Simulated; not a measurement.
## SiS2 (model structure): what the settings do to the optical spectrum

How far do the settings move the optical read-outs of SiS2 (model structure)? The structure is a model built here, which may or may not match a known phase.

Calculated with an electronic-structure code; DFT, PBE, plane-wave PAW, default files, scalar-relativistic, independent-particle optical response without local fields.

Report form: the programs' logs are mostly left out.

## 1. The starting structure

The cell holds 3 atoms: 2 S and 1 Si. Its edges and angles: a = 3.402 Å, b = 3.402 Å, c = 29.282 Å, α = 90.0°, β = 90.0°, γ = 90.0°. All Ge replaced by Si in a single layer of GeS2. Vacuum lies along c. The height across the vacuum is the one that the program set for its solve, not the one typed.

Coordinates:

```cif
data_structure
_symmetry_space_group_name_H-M 'P 1'
_symmetry_Int_Tables_number 1
_cell_length_a 3.4018
_cell_length_b 3.4018
_cell_length_c 29.2820
_cell_angle_alpha 90.000
_cell_angle_beta 90.000
_cell_angle_gamma 90.000
_cell_volume 338.85
loop_
_atom_site_label
_atom_site_type_symbol
_atom_site_fract_x
_atom_site_fract_y
_atom_site_fract_z
_atom_site_occupancy
S1 S 0.00000 0.00000 0.36799 1
S2 S 0.50000 0.50000 0.27438 1
Si3 Si 0.00000 0.50000 0.32119 1
```

## 2. Relaxation

Spectra hang on bond lengths, so the cell is first brought to its minimum.

This step: DFT, PBE, plane-wave PAW, default files, scalar-relativistic, relaxation.

input.yaml reads:

```yaml
crystal:
  lattice:
    - [3.40175097, 0.0, 0.0]
    - [0.0, 3.40175097, 0.0]
    - [0.0, 0.0, 18.80997154]
  atoms:
    - { symbol: S, position: [0.0, 0.0, 0.57286028] }
    - { symbol: S, position: [0.5, 0.5, 0.42713972] }
    - { symbol: Si, position: [0.0, 0.5, 0.5] }
  periodic: [true, true, false]
kpoints:
  mp_grid: { grid: [8, 8, 1] }
scf:
  occupations: { method: fermi_dirac, width: 0.05 }
hamiltonian:
  xc: pbe
  pseudopotentials: { kind: paw }
output:
  forces: true
  stress: true
relax:
  f_tol: 0.02
  max_steps: 50
  cell: {}
```

Run with:

```sh
> dft run input.yaml --threads 4 --pin off --max-ram 8192MiB --backend cpu --events-out ev --progress --plain --runs-dir out
```

Wall time 7.6 s (4 threads of Intel Xeon Platinum 8259CL at 2.50GHz (Skylake/Cascade Lake), shared host); peak memory 0.57 GiB; 28 s of CPU time.

With the open boundary the program solves in a cell lengthened to 29.3 Å along the normal; volumes below are of that cell.

The steps of the relaxation:

| step | energy less that of the first step (eV) | largest force component (eV/Å) | volume (Å³) |
| --- | --- | --- | --- |
| 1 | 0.0000 | 0.3235 | 338.85 |
| 2 | -0.0076 | 0.0429 | 338.22 |
| 3 | -0.0088 | 0.0056 | 335.90 |
| 4 | -0.0089 | 0.0003 | 335.34 |
| 5* | -0.0088 | 0.0003 | 335.34 |

Relaxation steps marked * repeat the geometry before them on a plane-wave basis chosen anew for their cell, so energy and pressure can jump there.

The run keeps the 8 symmetry operations that it works with, so distortions that break them were not tested.

| cell as run | before | after | change |
| --- | --- | --- | --- |
| a (Å) | 3.402 | 3.384 | -0.5 % |
| b (Å) | 3.402 | 3.384 | -0.5 % |

The atoms that moved most (Å, along periodic axes as changes of fractional coordinates times the final cell, across vacuum about the mean position):

| atom | dx | dy | dz | length |
| --- | --- | --- | --- | --- |
| S1 | 0.000 | 0.000 | -0.017 | 0.017 |
| S2 | 0.000 | 0.000 | 0.017 | 0.017 |

Final coordinates:

```xyz
3
Lattice="3.3841 0.0000 0.0000 0.0000 3.3841 0.0000 0.0000 0.0000 29.2820" Properties=species:S:1:pos:R:3
S     0.0000    0.0000   10.7582
S     1.6920    1.6920    8.0518
Si    0.0000    1.6920    9.4050
```

The relaxation ends with a largest force component of 3.5e-4 eV/Å.

## 3. Spectrum

With the density converged, the vertical transitions are summed over the zone.

This step: DFT, PBE, plane-wave PAW, default files, scalar-relativistic, independent-particle optical response without local fields.

input.yaml reads:

```yaml
crystal:
  lattice:
    - [3.3840845497, 0.0, 0.0]
    - [0.0, 3.3840845497, 0.0]
    - [0.0, 0.0, 17.71]
  atoms:
    - { symbol: S, position: [0.0, 0.0, 0.5764100532] }
    - { symbol: S, position: [0.5, 0.5, 0.4235899468] }
    - { symbol: Si, position: [0.0, 0.5, 0.5] }
kpoints:
  mp_grid: { grid: [8, 8, 1] }
scf:
  occupations: { method: fixed }
hamiltonian:
  xc: pbe
  pseudopotentials: { kind: paw }
output:
  optics:
    e_range: [0, 12]
    de: 0.05
    sigma: 0.1
    nscf_kmesh: { grid: [14, 14, 1] }
    bands: { spectra_wanted_up_to: 12 }
```

Elapsed: 12 s, on 4 threads; peak memory 0.79 GiB; 45 s of CPU time.

This step gave:

```
static polarisability along x                         : 2.242 Å
onset (0.5 % absorbance, or the direct gap if higher) : 3.984 eV
strongest absorbance peak                             : 5.405 eV
peak absorbance                                       : 29.57 %
least direct gap on the mesh                          : 2.221 eV
bands summed                                          : 37
spectra valid up to                                   : 16.65 eV
program's estimate of the k-sum error in Im epsilon   : 0.05 %
electrons in the f-sum                                : 13.01
```

The absorbance of the free sheet, E ∥ x or y has structure finer than the step of the table below, so its rows give means over 0.5 eV, whole bins alone (the curve runs from 0 to 12 eV). Peaks (eV: height): 5.40: 29.6, 8.10: 19.1.

Absorbance of the free sheet, E ∥ x or y against photon energy; means over each step:

| photon energy (eV) | absorbance of the free sheet, E ∥ x or y (%) |
| --- | --- |
| 1.5 | 0 |
| 2.0 | 0.00609 |
| 2.5 | 0.215 |
| 3.0 | 0.195 |
| 3.5 | 0.134 |
| 4.0 | 0.852 |
| 4.5 | 1.67 |
| 5.0 | 11.0 |
| 5.5 | 23.5 |
| 6.0 | 16.0 |
| 6.5 | 11.1 |
| 7.0 | 8.75 |
| 7.5 | 11.9 |
| 8.0 | 15.8 |
| 8.5 | 14.1 |
| 9.0 | 13.4 |
| 9.5 | 12.6 |
| 10.0 | 8.82 |
| 10.5 | 7.83 |
| 11.0 | 8.65 |
| 11.5 | 6.27 |

## 4. Coarser mesh, 6×6×1

A change of the response mesh tests the sum over the zone.

Changes to input.yaml since step 3:

```diff
@@ -21,3 +21,3 @@
     sigma: 0.1
-    nscf_kmesh: { grid: [14, 14, 1] }
+    nscf_kmesh: { grid: [6, 6, 1] }
     bands: { spectra_wanted_up_to: 12 }
```

Run time: 5.2 s. Hardware: 4 threads; peak memory 0.71 GiB; 18 s of CPU time.

This step gave:

- static polarisability along x: 2.241 Å
- peak absorbance: 29.51 %
- program's estimate of the k-sum error in Im epsilon: 0.49 %
- electrons in the f-sum: 13.00

The runs together. Table of absorbance of the free sheet by photon energy; read off at these points:

| photon energy (eV) | base run (%) | coarser mesh, 6×6×1 (%) |
| --- | --- | --- |
| 2.000 | 4.7e-5 | 4.4e-5 |
| 2.250 | 0.0480 | 0.0476 |
| 2.500 | 0.316 | 0.314 |
| 2.750 | 0.247 | 0.246 |
| 3.000 | 0.188 | 0.186 |
| 3.250 | 0.136 | 0.136 |
| 3.500 | 0.126 | 0.125 |
| 3.750 | 0.164 | 0.165 |
| 4.000 | 0.573 | 0.573 |
| 4.250 | 1.39 | 1.39 |
| 4.500 | 1.29 | 1.30 |
| 4.750 | 4.94 | 4.92 |
| 5.000 | 9.87 | 9.87 |
| 5.250 | 19.7 | 19.7 |
| 5.400 | 29.6 | 29.5 |
| 5.500 | 25.5 | 25.4 |
| 5.750 | 19.5 | 19.5 |
| 6.000 | 14.9 | 14.8 |
| 6.250 | 13.4 | 13.5 |
| 6.500 | 10.9 | 10.9 |
| 6.750 | 9.19 | 9.17 |
| 7.000 | 8.05 | 8.04 |
| 7.250 | 9.72 | 9.74 |
| 7.500 | 11.8 | 11.8 |
| 7.750 | 14.6 | 14.6 |
| 8.000 | 15.9 | 15.9 |
| 8.100 | 19.1 | 19.0 |
| 8.250 | 16.4 | 16.4 |
| 8.500 | 14.8 | 14.8 |
| 8.750 | 12.7 | 12.8 |
| 8.900 | 14.1 | 14.1 |
| 9.000 | 13.8 | 13.8 |
| 9.250 | 12.3 | 12.3 |
| 9.500 | 12.4 | 12.3 |
| 9.600 | 14.1 | 14.0 |
| 9.750 | 12.7 | 12.7 |
| 10.000 | 8.05 | 8.00 |
| 10.250 | 6.97 | 6.94 |
| 10.500 | 7.51 | 7.62 |
| 10.750 | 9.37 | 9.37 |
| 10.850 | 9.92 | 9.88 |
| 11.000 | 8.82 | 8.81 |
| 11.250 | 6.79 | 6.77 |
| 11.500 | 6.04 | 6.03 |
| 11.750 | 6.60 | 6.65 |
| 12.000 | 7.05 | 7.04 |

The static polarisability stays at 2.24 Å, the least direct gap stays at 2.22 eV, the onset stays at 3.98 eV and the strongest peak stays at 5.40 eV, in 44 % of the base run's time.

## 5. Settings drawn wide

A setting or two is moved away from the usual value to see whether the spectrum cares.

Changes to input.yaml since step 4:

```diff
@@ -13,2 +13,3 @@
   occupations: { method: fixed }
+  mixing: { algorithm: anderson, beta: 0.1 }
 hamiltonian:
@@ -21,3 +22,5 @@
     sigma: 0.1
-    nscf_kmesh: { grid: [6, 6, 1] }
+    nscf_kmesh: { grid: [14, 14, 1] }
     bands: { spectra_wanted_up_to: 12 }
+basis:
+  ecutrho_ratio: 9
```

The job ended after 12 s (4 threads; peak memory 0.84 GiB; 47 s of CPU time).

Read-outs, printed or worked out from the files:

```
static polarisability along x                       : 2.242 Å
peak absorbance                                     : 29.57 %
program's estimate of the k-sum error in Im epsilon : 0.05 %
electrons in the f-sum                              : 13.01
```

The runs together. Absorbance of the free sheet against photon energy; read off at these points:

| photon energy (eV) | base run (%) | settings drawn wide (%) |
| --- | --- | --- |
| 2.000 | 4.7e-5 | 4.7e-5 |
| 2.250 | 0.0480 | 0.0480 |
| 2.500 | 0.316 | 0.316 |
| 2.750 | 0.247 | 0.247 |
| 3.000 | 0.188 | 0.188 |
| 3.250 | 0.136 | 0.136 |
| 3.500 | 0.126 | 0.126 |
| 3.750 | 0.164 | 0.164 |
| 4.000 | 0.573 | 0.573 |
| 4.250 | 1.39 | 1.39 |
| 4.500 | 1.29 | 1.29 |
| 4.750 | 4.94 | 4.94 |
| 5.000 | 9.87 | 9.87 |
| 5.250 | 19.7 | 19.7 |
| 5.400 | 29.6 | 29.6 |
| 5.500 | 25.5 | 25.5 |
| 5.750 | 19.5 | 19.6 |
| 6.000 | 14.9 | 14.9 |
| 6.250 | 13.4 | 13.4 |
| 6.500 | 10.9 | 10.9 |
| 6.750 | 9.19 | 9.21 |
| 7.000 | 8.05 | 8.08 |
| 7.250 | 9.72 | 9.75 |
| 7.500 | 11.8 | 11.8 |
| 7.750 | 14.6 | 14.6 |
| 8.000 | 15.9 | 15.8 |
| 8.100 | 19.1 | 19.1 |
| 8.250 | 16.4 | 16.4 |
| 8.500 | 14.8 | 14.9 |
| 8.750 | 12.7 | 12.7 |
| 8.900 | 14.1 | 14.0 |
| 9.000 | 13.8 | 13.8 |
| 9.250 | 12.3 | 12.2 |
| 9.500 | 12.4 | 12.4 |
| 9.600 | 14.1 | 14.1 |
| 9.750 | 12.7 | 12.6 |
| 10.000 | 8.05 | 8.05 |
| 10.250 | 6.97 | 6.96 |
| 10.500 | 7.51 | 7.50 |
| 10.750 | 9.37 | 9.38 |
| 10.850 | 9.92 | 9.92 |
| 11.000 | 8.82 | 8.80 |
| 11.250 | 6.79 | 6.80 |
| 11.500 | 6.04 | 6.03 |
| 11.750 | 6.60 | 6.60 |
| 12.000 | 7.05 | 7.04 |

The static polarisability stays at 2.24 Å, the least direct gap stays at 2.22 eV, the onset stays at 3.98 eV and the strongest peak stays at 5.40 eV, at about the same cost.

## 6. Cost and result

Times are for 4 threads of Intel Xeon Platinum 8259CL at 2.50GHz (Skylake/Cascade Lake), shared host. The runs compared:

| no. | run | static polarisability along x (Å) | strongest absorbance peak (eV) | onset (0.5 % absorbance, or the direct gap if higher) (eV) | least direct gap on the mesh (eV) | time | memory (GiB) |
| --- | --- | --- | --- | --- | --- | --- | --- |
| 1 | spectrum | 2.242 | 5.405 | 3.984 | 2.221 | 12 s | 0.79 |
| 2 | coarser mesh, 6×6×1 | 2.241 | 5.405 | 3.984 | 2.221 | 5.2 s | 0.71 |
| 3 | settings drawn wide | 2.242 | 5.405 | 3.984 | 2.221 | 12 s | 0.84 |

## 7. What came out

- static polarisability along x: 2.24 Å
- onset (0.5 % absorbance, or the direct gap if higher): 3.98 eV
- strongest absorbance peak: 5.40 eV
- peak absorbance: 29.6 %

**Reading.** The static polarisability changes by under 1 % in “coarser mesh, 6×6×1” and “settings drawn wide”. The absorbance passes 0.5 % only at 3.98 eV, 1.76 eV above the least direct gap: the lowest transitions are weak or forbidden for this polarisation, or few states take part. Excitons and phonon-assisted transitions are missing, and so are local fields; PBE gaps are as a rule too small, which pulls the onset down and the polarisability up. In the base run ε includes the program's bounded estimate of what the bands above those summed add. In the base run the cell is 17.7 Å high, and the in-plane polarisability is (ε − 1) times that height over 4π; a run in another cell uses its own height.

[Logs are printed without paths, hosts, clocks, repeated set-up lines and the standing remarks that a program may print on its own settings, such as how far it seeks lower states.]

[Hosts, paths, dates, database ids (printed as entryN), source tags and the programs' standing remarks are cut or masked in the printed files.]
